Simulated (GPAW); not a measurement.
The Li K edge of atom 4 in LiTiO2 (R3m), with 3 O at 2.13 Å and 3 O at 2.28 Å (distorted trigonal prismatic, site symmetry 3m), was computed in 2 ways: excited-electron core hole (neutral cell) and no core hole. Program and functional: GPAW, LDA, Gaussian full width 0.9 eV up to 4 eV, rising linearly to 3.5 eV at 25 eV; cells of 4 and 28 atoms (the run without a hole in the smaller).

Each run is counted from its own lowest empty level or Fermi level and scaled to a mean of 1 over its first 20 eV.

```csv
E (eV),run 1,run 2
-2.00,0.00,0.00
-1.25,0.00,0.00
-0.50,0.02,0.01
0.25,0.14,0.04
1.00,0.27,0.05
1.75,0.96,0.04
2.50,3.14,0.19
3.25,1.72,0.45
4.00,2.74,0.15
4.75,2.29,0.47
5.50,1.56,1.46
6.25,0.94,0.95
7.00,1.33,0.40
7.75,2.38,0.62
8.50,2.37,0.80
9.25,1.67,1.21
10.00,1.01,1.82
10.75,0.68,2.21
11.50,0.46,2.92
12.25,0.36,3.33
13.00,0.30,2.89
13.75,0.23,2.04
14.50,0.18,1.22
15.25,0.17,0.69
16.00,0.19,0.47
16.75,0.24,0.41
17.50,0.29,0.43
18.25,0.33,0.46
19.00,0.36,0.47
19.75,0.39,0.47
20.50,0.44,0.47
21.25,0.48,0.48
22.00,0.53,0.49
22.75,0.57,0.52
23.50,0.59,0.56
24.25,0.59,0.60
25.00,0.56,0.62
25.75,0.52,0.61
26.50,0.49,0.58
27.25,0.49,0.53
28.00,0.50,0.50
28.75,0.52,0.50
29.50,0.52,0.51
30.25,0.51,0.53
31.00,0.48,0.54
31.75,0.45,0.54
```

Q: Which run is which?

Run 1: excited-electron core hole (neutral cell) (area from −2 to 6 eV 9.7, main maxima 2.5 eV (3.14), 4.2 eV (2.90), 8.1 eV (2.53) and 23.7 eV (0.59)). Run 2: no core hole (area from −2 to 6 eV 2.3, main maxima 3.2 eV (0.46), 5.7 eV (1.53) and 12.2 eV (3.33)). With each curve scaled to its own mean, the area from −2 to 6 eV with the hole is 9.7 against 2.3, and the centre of weight from −1 to 20 eV moves by -4.3 eV: the hole pulls the absorber's empty states down.

What the underlying runs cost (GPAW, LDA, LiTiO2, cutoff 500 eV), all on 4 MPI ranks of Arm Neoverse N1, shared host:

| run | atoms | k-mesh | spectrum's k-mesh | empty bands | core hole | wall time |
| --- | --- | --- | --- | --- | --- | --- |
| SCF | 4 | 10×10×10 | – | – | – | 2.6 min |
| core-level spectrum | 4 | 13×13×13 | 10×10×10 | 31 | – | 12 min |
| core-level spectrum | 28 | 3×3×3 | 4×4×4 | 198 | XCH | 23 min |

[Banner, clock and machine lines of the logs are left out without a mark of their own.]

[Logs are printed without paths, hosts, clocks, repeated set-up lines and the standing remarks that a program may print on its own settings, such as how far it seeks lower states.]

[Hosts, paths, dates, database ids (printed as entryN), source tags and the programs' standing remarks are cut or masked in the printed files.]

[Lists of maxima count a maximum above −3 eV only where it reaches 4 % of the highest in the window and stands out from its surroundings by 2 % of it (1.5 % where it reaches 55 %); shoulders and weaker maxima are passed over, and of the rest the first, up to two pre-edge ones and the few strongest are named.]
